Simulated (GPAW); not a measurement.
The F K edge of atom 3 in ScF3 (R-3c), with 2 Sc at 1.99 Å (bent, 149°, site symmetry 2), was computed in 3 ways: excited-electron core hole (neutral cell), full core hole (charged cell) and no core hole. Program and functional: GPAW, LDA, Gaussian full width 0.9 eV up to 4 eV, rising linearly to 3.5 eV at 25 eV; cells of 8 atoms.

Each run is counted from its own lowest empty level or Fermi level and scaled to a mean of 1 over its first 20 eV.

| E (eV) | run 1 | run 2 | run 3 |
| --- | --- | --- | --- |
| -2.0 | 0.00 | 0.00 | 0.00 |
| -1.0 | 0.00 | 0.00 | 0.00 |
| 0.0 | 0.98 | 0.86 | 0.58 |
| 1.0 | 1.46 | 1.10 | 2.03 |
| 2.0 | 0.51 | 0.95 | 0.46 |
| 3.0 | 1.74 | 1.39 | 1.14 |
| 4.0 | 1.57 | 0.83 | 1.66 |
| 5.0 | 0.91 | 0.61 | 0.71 |
| 6.0 | 1.08 | 0.98 | 0.75 |
| 7.0 | 1.00 | 1.27 | 0.93 |
| 8.0 | 1.27 | 1.24 | 0.94 |
| 9.0 | 1.14 | 1.40 | 1.26 |
| 10.0 | 1.04 | 1.41 | 1.38 |
| 11.0 | 1.18 | 1.17 | 1.16 |
| 12.0 | 1.00 | 1.21 | 1.29 |
| 13.0 | 0.81 | 1.03 | 1.19 |
| 14.0 | 0.72 | 0.83 | 0.93 |
| 15.0 | 0.74 | 0.75 | 0.76 |
| 16.0 | 0.71 | 0.77 | 0.76 |
| 17.0 | 0.61 | 0.76 | 0.74 |
| 18.0 | 0.60 | 0.66 | 0.62 |
| 19.0 | 0.72 | 0.61 | 0.53 |
| 20.0 | 0.90 | 0.71 | 0.56 |
| 21.0 | 1.02 | 0.88 | 0.67 |
| 22.0 | 1.03 | 1.00 | 0.78 |
| 23.0 | 0.97 | 1.05 | 0.83 |
| 24.0 | 0.92 | 1.02 | 0.80 |
| 25.0 | 0.93 | 0.99 | 0.74 |
| 26.0 | 0.99 | 1.01 | 0.71 |
| 27.0 | 1.09 | 1.10 | 0.74 |
| 28.0 | 1.23 | 1.21 | 0.80 |
| 29.0 | 1.37 | 1.33 | 0.88 |
| 30.0 | 1.44 | 1.43 | 0.97 |
| 31.0 | 1.41 | 1.48 | 1.06 |
| 32.0 | 1.34 | 1.46 | 1.13 |

Question: Which run is which?

Run 1: excited-electron core hole (neutral cell) (area from −2 to 6 eV 7.7, main maxima 0.6 eV (2.03), 3.5 eV (1.92), 8.3 eV (1.33) and 10.9 eV (1.18)). Run 2: full core hole (charged cell) (area from −2 to 6 eV 6.2, main maxima 0.5 eV (1.62), 3.2 eV (1.44), 7.0 eV (1.27) and 9.5 eV (1.49)). Run 3: no core hole (area from −2 to 6 eV 6.9, main maxima 0.8 eV (2.17), 4.0 eV (1.66), 9.7 eV (1.43) and 12.2 eV (1.30)). With each curve scaled to its own mean, the area from −2 to 6 eV with the hole is 7.7 against 6.9, and the centre of weight from −1 to 20 eV moves by -0.4 eV (first and strongest maxima below 20 eV: 0.8 eV (2.17), 4.0 eV (1.66) and 9.7 eV (1.43) without the hole, 0.6 eV (2.03), 3.5 eV (1.92) and 8.3 eV (1.33) with it); the shape changes all the same, by 27 % r.m.s.

Measured cost of this study's runs, whether or not they are used above (GPAW, LDA, ScF3, 8 atoms, cutoff 500 eV), all on 4 MPI ranks of Intel Xeon Platinum 8488C (Sapphire Rapids), shared host:

| run | k-mesh | spectrum's k-mesh | empty bands | core hole | wall time |
| --- | --- | --- | --- | --- | --- |
| SCF | 6×6×6 | – | – | – | 66 s |
| core-level spectrum | 6×6×6 | 5×5×5 | 80 | – | 2.2 min |
| core-level spectrum | 4×4×4 | 5×5×5 | 80 | FCH | 85 s |
| core-level spectrum | 4×4×4 | 5×5×5 | 80 | XCH | 94 s |

[Hosts, paths, dates, database ids (printed as entryN), source tags and the programs' standing remarks are cut or masked in the printed files.]

[Lists of maxima count a maximum above −3 eV only where it reaches 4 % of the highest in the window and stands out from its surroundings by 2 % of it (1.5 % where it reaches 55 %); shoulders and weaker maxima are passed over, and of the rest the first, up to two pre-edge ones and the few strongest are named.]
